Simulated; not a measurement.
**V_Cs in CsH (Fm-3m): charge-transition levels and formation energies**

Wanted: the transition levels of a vacancy in CsH (Fm-3m), from a cell of 54 host atoms with 1 Cs taken out.

Method: place-levels on HSE06 runs: charge-transition levels and formation energies with image-charge correction and potential alignment at the atomic sites.

In doubt: the hybrid run may have settled on a false gap or state (in some of the runs), so the values of those runs are not to be relied on; a hybrid run on one k-point (in some of the runs), which bears on gaps, levels and energies.

## (1) Set-up

The cell holds 53 atoms: 26 Cs and 27 H. Cell: a = 13.257 Å, b = 13.257 Å, c = 13.257 Å, α = 60.0°, β = 60.0°, γ = 60.0°. It derives from CsH (space group Fm-3m). Nearest the centre at fractional (0.667, 0.667, 0.333): H28 at 3.12 Å, H32 at 3.12 Å, H44 at 3.12 Å, H34 at 3.12 Å, H50 at 3.12 Å, H46 at 3.12 Å, Cs35 at 4.42 Å, Cs47 at 4.42 Å.

Structure file:

```xyz
53
Lattice="0.0000 9.3743 9.3743 9.3743 0.0000 9.3743 9.3743 9.3743 0.0000" Properties=species:S:1:pos:R:3 pbc="T T T"
Cs    0.0000    0.0000    0.0000
H     3.1248    3.1248    3.1248
Cs    3.1248    3.1248    0.0000
H     6.2495    6.2495    3.1248
Cs    6.2495    6.2495    0.0000
H     9.3743    9.3743    3.1248
Cs    3.1248    0.0000    3.1248
H     6.2495    3.1248    6.2495
Cs    6.2495    3.1248    3.1248
H     9.3743    6.2495    6.2495
Cs    9.3743    6.2495    3.1248
H    12.4991    9.3743    6.2495
Cs    6.2495    0.0000    6.2495
H     9.3743    3.1248    9.3743
Cs    9.3743    3.1248    6.2495
H    12.4991    6.2495    9.3743
Cs   12.4991    6.2495    6.2495
H    15.6238    9.3743    9.3743
Cs    0.0000    3.1248    3.1248
H     3.1248    6.2495    6.2495
Cs    3.1248    6.2495    3.1248
H     6.2495    9.3743    6.2495
Cs    6.2495    9.3743    3.1248
H     9.3743   12.4991    6.2495
Cs    3.1248    3.1248    6.2495
H     6.2495    6.2495    9.3743
Cs    6.2495    6.2495    6.2495
H     9.3743    9.3743    9.3743
Cs    9.3743    9.3743    6.2495
H    12.4991   12.4991    9.3743
Cs    6.2495    3.1248    9.3743
H     9.3743    6.2495   12.4991
Cs    9.3743    6.2495    9.3743
H    12.4991    9.3743   12.4991
Cs   12.4991    9.3743    9.3743
H    15.6238   12.4991   12.4991
Cs    0.0000    6.2495    6.2495
H     3.1248    9.3743    9.3743
Cs    3.1248    9.3743    6.2495
H     6.2495   12.4991    9.3743
Cs    6.2495   12.4991    6.2495
H     9.3743   15.6238    9.3743
Cs    3.1248    6.2495    9.3743
H     6.2495    9.3743   12.4991
Cs    6.2495    9.3743    9.3743
H     9.3743   12.4991   12.4991
Cs    9.3743   12.4991    9.3743
H    12.4991   15.6238   12.4991
Cs    6.2495    6.2495   12.4991
H     9.3743    9.3743   15.6238
H    12.4991   12.4991   15.6238
Cs   12.4991   12.4991   12.4991
H    15.6238   15.6238   15.6238
```

The host's dielectric constants go in as inputs: 3.30 for the electrons alone, 9.67 with the ions, from a response run on this crystal (DFPT, PBEsol) at that run's own cell.

The cell's shortest repeat is 13.3 Å.

## (2) The runs of each charge state

A transition level is the Fermi level at which two charge states cost the same, so each charge needs its own total energy.

The cell holds 1 electron more than the neutral one, with a uniform background that keeps it neutral on the whole.

One state's input; the others differ in charge, spin, start and seed, and in occupations where the table says so.

qm1.ideal/input.yaml

```yaml
crystal:
  lattice:
    - [0.0, 3.12476527, 3.12476527]
    - [3.12476527, 0.0, 3.12476527]
    - [3.12476527, 3.12476527, 0.0]
  atoms:
    - { symbol: Cs, position: [0.0, 0.0, 0.0] }
    - { symbol: H, position: [0.5, 0.5, 0.5] }
  supercell: [3, 3, 3]
  defects: [{ vacancy: 50 }]
total_charge: -1
basis:
  ecutwfc: 420
  xc_grid: 2
hamiltonian:
  xc: pbesol
kpoints:
  mp_grid: { grid: [1, 1, 1] }
scf:
  occupations: { method: fermi_dirac, width: 0.01 }
  max_iter: 60
output:
  forces: true
  charged_corrections:
    epsilon: 3.3
    static_epsilon: 9.67
    defect_position: [0.666667, 0.666667, 0.333333]
  eigenvalues: true
checkpoint:
  write: "../qm1.ideal.run"
  compress: false
  write_wavefunctions: false
  write_every: 100000
```

Command:

```bash
$ dft run input.yaml --threads 4 --pin off --max-ram 9420MiB --backend cpu --events-out ev --progress --plain --runs-dir out
```

Exact exchange opens the gap and lessens the self-interaction that spreads bound carriers; this run is a single point, since a relaxation would cost many times more.

The run of this state that the levels use, under HSE06:

qm1.hyb/input.yaml

```yaml
crystal:
  checkpoint: "../qm1.relax.run"
  host: checkpoint
total_charge: -1
basis:
  ecutwfc: 420
  xc_grid: 2
hamiltonian:
  xc: hse06
kpoints:
  mp_grid: { grid: [1, 1, 1] }
scf:
  occupations: { method: fixed }
  max_iter: 60
output:
  forces: true
  charged_corrections:
    epsilon: 3.3
    static_epsilon: 9.67
    defect_position: [0.666667, 0.666667, 0.333333]
  eigenvalues: true
  eigenstates: { localisation: true }
  populations: true
checkpoint:
  read: "../qm1.relax.run"
  write: "../qm1.hyb.run"
  compress: false
  write_wavefunctions: false
  write_every: 100000
```

First single points under PBEsol at the zone centre alone; times on 4 threads of Arm Neoverse V1, shared host:

```
charge  moment (μB)  occupations    outcome   time
    −1            0  fermi-dirac  converged  9.2 s
     0            1  fermi-dirac  converged   22 s
```

Relaxations under PBEsol at the zone centre alone; times on 4 threads of Arm Neoverse V1, shared host:

```
charge  moment (μB)  occupations    outcome  steps  largest displacement against the far atoms (Å)     time
    −1            0        fixed  converged      4                                            0.25     28 s
     0            1        fixed  converged      5                                            0.31  2.3 min
```

Single points under HSE06 at the zone centre alone; times on 4 threads of Arm Neoverse V1, shared host:

```
charge  moment (μB)  occupations    outcome     time
    −1            0        fixed  converged  1.9 min
     0            1        fixed  converged  6.4 min
```

Distances (Å) from the ideal centre to the nearest atoms after relaxation with PBEsol:

```
charge  moment (μB)      1.      2.      3.      4.      5.      6.
    −1            0  H 3.37  H 3.37  H 3.37  H 3.38  H 3.38  H 3.38
     0            1  H 3.43  H 3.43  H 3.43  H 3.43  H 3.44  H 3.44
```

## (3) Placing the levels, PBEsol, the zone centre alone

levels.ideal.yaml

```yaml
host:
  run: host.ideal.run
states: [qm1.ideal.run, q0_M1.ideal.run]
chemical_potentials:
  Cs:
    energy: -5585.796162
    dataset: <sha256 of the dataset>
```

Command:

```bash
$ dft place-levels levels.ideal.yaml -- --threads 4 --pin off --max-ram 9420MiB
```

Numbers of over 12 decimals in the logs are rounded to 6 here.

Output:

```text
(0/-1) 0.224 eV above the valence edge, 1.858 eV under the conduction edge; its two readings part by 0.005 eV
formation energy of charge 0: +3.207 eV with the Fermi level at the valence edge
formation energy of charge -1: +3.431 eV with the Fermi level at the valence edge
  edges by pbesol, gap 2.082 eV; the host is sampled to repeats of 13.26 Å
[... the lines on each state left out ...]
```

Wall time 0.09 s (4 threads of Arm Neoverse V1, shared host).

Under PBEsol the gap is 2.08 eV, (0/−1) 0.22 eV.

## (4) place-levels, PBEsol, the zone centre alone

levels.relax.yaml is levels.ideal.yaml with these lines changed:

```diff
-  run: host.ideal.run
-states: [qm1.ideal.run, q0_M1.ideal.run]
+  run: host.relax.run
+states: [qm1.relax.run, q0_M1.relax.run]
```

Command:

```bash
$ dft place-levels levels.relax.yaml -- --threads 4 --pin off --max-ram 9420MiB
```

Output:

```text
(0/-1) 0.000 eV above the valence edge (-0.176 eV without the band-filling correction), 2.082 eV under the conduction edge
formation energy of charge 0: +2.692 eV with the Fermi level at the valence edge
formation energy of charge -1: +2.692 eV with the Fermi level at the valence edge
  edges by pbesol, gap 2.082 eV; the host is sampled to repeats of 13.26 Å
[... the lines on each state left out ...]
```

Elapsed: 0.09 s, on 4 threads of Arm Neoverse V1, shared host.

Under PBEsol the gap is 2.08 eV, (0/−1) 0.00 (with band filling) eV.

## (5) place-levels, PBEsol, one point at (¼, ¼, ¼)

The energy is taken again at one point at (¼, ¼, ¼), on the same structure.

qm1.quarter/input.yaml, as its differences from qm1.hyb/input.yaml of step 2:

```diff
@@ -8,5 +8,5 @@
 hamiltonian:
-  xc: hse06
+  xc: pbesol
 kpoints:
-  mp_grid: { grid: [1, 1, 1] }
+  mp_grid: { grid: [1, 1, 1], shift: [0.25, 0.25, 0.25] }
 scf:
@@ -25,3 +25,3 @@
   read: "../qm1.relax.run"
-  write: "../qm1.hyb.run"
+  write: "../qm1.quarter.run"
   compress: false
```

Run time: 24 s. Hardware: 4 threads; peak memory 2 GiB.

levels.quarter.yaml is levels.relax.yaml with these lines changed:

```diff
-  run: host.relax.run
-states: [qm1.relax.run, q0_M1.relax.run]
+  run: host.quarter.run
+states: [qm1.quarter.run, q0_M1.quarter.run]
+geometry_from:
+  qm1.quarter.run: qm1.relax.run
+  q0_M1.quarter.run: q0_M1.relax.run
```

Command:

```bash
$ dft place-levels levels.quarter.yaml -- --threads 4 --pin off --max-ram 9420MiB
```

Output:

```text
(0/-1) 0.022 eV above the valence edge, 2.048 eV under the conduction edge
formation energy of charge 0: +2.624 eV with the Fermi level at the valence edge
formation energy of charge -1: +2.646 eV with the Fermi level at the valence edge
  edges by pbesol, gap 2.070 eV; the host is sampled to repeats of 13.26 Å
[... the lines on each state left out ...]
```

Run time: 0.15 s. Hardware: 4 threads of Arm Neoverse V1, shared host.

Under PBEsol the gap is 2.07 eV, (0/−1) 0.02 eV; the stage before (PBEsol, at other k-points) gave a gap of 2.08 eV and levels within 0.02 eV of these.

## (6) Levels against the band edges, PBEsol, a 2×2×2 shifted mesh

The energy is taken again at a 2×2×2 shifted mesh, on the same structure.

qm1.mesh/input.yaml

```yaml
crystal:
  checkpoint: "../qm1.relax.run"
  host: checkpoint
total_charge: -1
basis:
  ecutwfc: 420
  xc_grid: 2
hamiltonian:
  xc: pbesol
kpoints:
  mp_grid: { grid: [2, 2, 2], shift: [0.5, 0.5, 0.5] }
scf:
  occupations: { method: fixed }
  max_iter: 60
output:
  forces: true
  charged_corrections:
    epsilon: 3.3
    static_epsilon: 9.67
    defect_position: [0.666667, 0.666667, 0.333333]
  eigenvalues: true
checkpoint:
  read: "../qm1.relax.run"
  write: "../qm1.mesh.run"
  compress: false
  write_wavefunctions: false
  write_every: 100000
```

Elapsed: 89 s, on 4 threads; peak memory 5.2 GiB; 5.8 min of CPU time.

levels.mesh.yaml is levels.quarter.yaml with these lines changed:

```diff
-  run: host.quarter.run
-states: [qm1.quarter.run, q0_M1.quarter.run]
+  run: host.mesh.run
+states: [qm1.mesh.run, q0_M1.mesh.run]
-  qm1.quarter.run: qm1.relax.run
-  q0_M1.quarter.run: q0_M1.relax.run
+  qm1.mesh.run: qm1.relax.run
+  q0_M1.mesh.run: q0_M1.relax.run
```

Command:

```bash
$ dft place-levels levels.mesh.yaml -- --threads 4 --pin off --max-ram 9420MiB
```

Output:

```text
(0/-1) 0.064 eV above the valence edge, 1.998 eV under the conduction edge
formation energy of charge 0: +2.557 eV with the Fermi level at the valence edge
formation energy of charge -1: +2.621 eV with the Fermi level at the valence edge
  edges by pbesol, gap 2.062 eV; the host is sampled to repeats of 26.51 Å
[... the lines on each state left out ...]
```

The job ended after 0.14 s (4 threads of Arm Neoverse V1, shared host).

Under PBEsol the gap is 2.06 eV, (0/−1) 0.06 eV; the stage before (PBEsol, at other k-points) gave a gap of 2.07 eV and levels within 0.04 eV of these.

## (7) What a wrong or other choice does

In this try the input is made faulty on purpose, to show what that does.

A choice is tested by changing it alone.

levels.mesh.try.yaml is levels.mesh.yaml with these lines changed:

```diff
+epsilon: 3.3
+static_epsilon: 3.3
```

Command:

```bash
$ dft place-levels levels.mesh.try.yaml -- --threads 4 --pin off --max-ram 9420MiB
```

Output:

```text
(0/-1) 0.299 eV above the valence edge, 1.763 eV under the conduction edge
formation energy of charge 0: +2.557 eV with the Fermi level at the valence edge
formation energy of charge -1: +2.856 eV with the Fermi level at the valence edge
  edges by pbesol, gap 2.062 eV; the host is sampled to repeats of 26.51 Å
[... the lines on each state left out ...]
```

Wall time 0.14 s (4 threads of Arm Neoverse V1, shared host).

The change: the electronic dielectric constant for relaxed ions.

Levels in eV above the valence top; the changed ones are not the defect's:

```
           gap (eV)  (0/−1)
  changed      2.06    0.30
as set up      2.06    0.06
```

The largest shift is 0.24 eV.

## (8) Placing the levels, PBEsol, a 2×2×2 Γ-centred mesh

The energy is taken again at a 2×2×2 Γ-centred mesh, on the same structure.

qm1.mesh0/input.yaml, as its differences from qm1.mesh/input.yaml of step 6:

```diff
@@ -10,3 +10,3 @@
 kpoints:
-  mp_grid: { grid: [2, 2, 2], shift: [0.5, 0.5, 0.5] }
+  mp_grid: { grid: [2, 2, 2] }
 scf:
@@ -23,3 +23,3 @@
   read: "../qm1.relax.run"
-  write: "../qm1.mesh.run"
+  write: "../qm1.mesh0.run"
   compress: false
```

Elapsed: 93 s, on 4 threads; peak memory 7.1 GiB.

levels.mesh0.yaml

```yaml
host:
  run: host.mesh0.run
states: [qm1.mesh0.run, q0_M1.mesh0.run]
geometry_from:
  qm1.mesh0.run: qm1.relax.run
  q0_M1.mesh0.run: q0_M1.relax.run
chemical_potentials:
  Cs:
    energy: -5585.796162
    dataset: <sha256 of the dataset>
```

Command:

```bash
$ dft place-levels levels.mesh0.yaml -- --threads 4 --pin off --max-ram 9420MiB
```

Output:

```text
(0/-1) 0.057 eV above the valence edge, 2.005 eV under the conduction edge
formation energy of charge 0: +2.563 eV with the Fermi level at the valence edge
formation energy of charge -1: +2.620 eV with the Fermi level at the valence edge
  edges by pbesol, gap 2.062 eV; the host is sampled to repeats of 26.51 Å
[... the lines on each state left out ...]
```

Elapsed: 0.16 s, on 4 threads.

Under PBEsol the gap is 2.06 eV, (0/−1) 0.06 eV.

(Continued in part 2 of 2.)

[Logs are printed without paths, hosts, clocks, repeated set-up lines and the standing remarks that a program may print on its own settings, such as how far it seeks lower states.]

[Hosts, paths, dates, database ids (printed as entryN), source tags and the programs' standing remarks are cut or masked in the printed files.]

[Where a table of states has a column of steps, it counts the stored structures, which are thinned; the runs took as many ionic steps or more.]

[A defect's name tells the site on which it was built; relaxed atoms can leave that site.]

[For some hosts the program warned that the k-mesh of the response run may be too coarse for force constants and the static dielectric constant; such warnings are not shown here.]
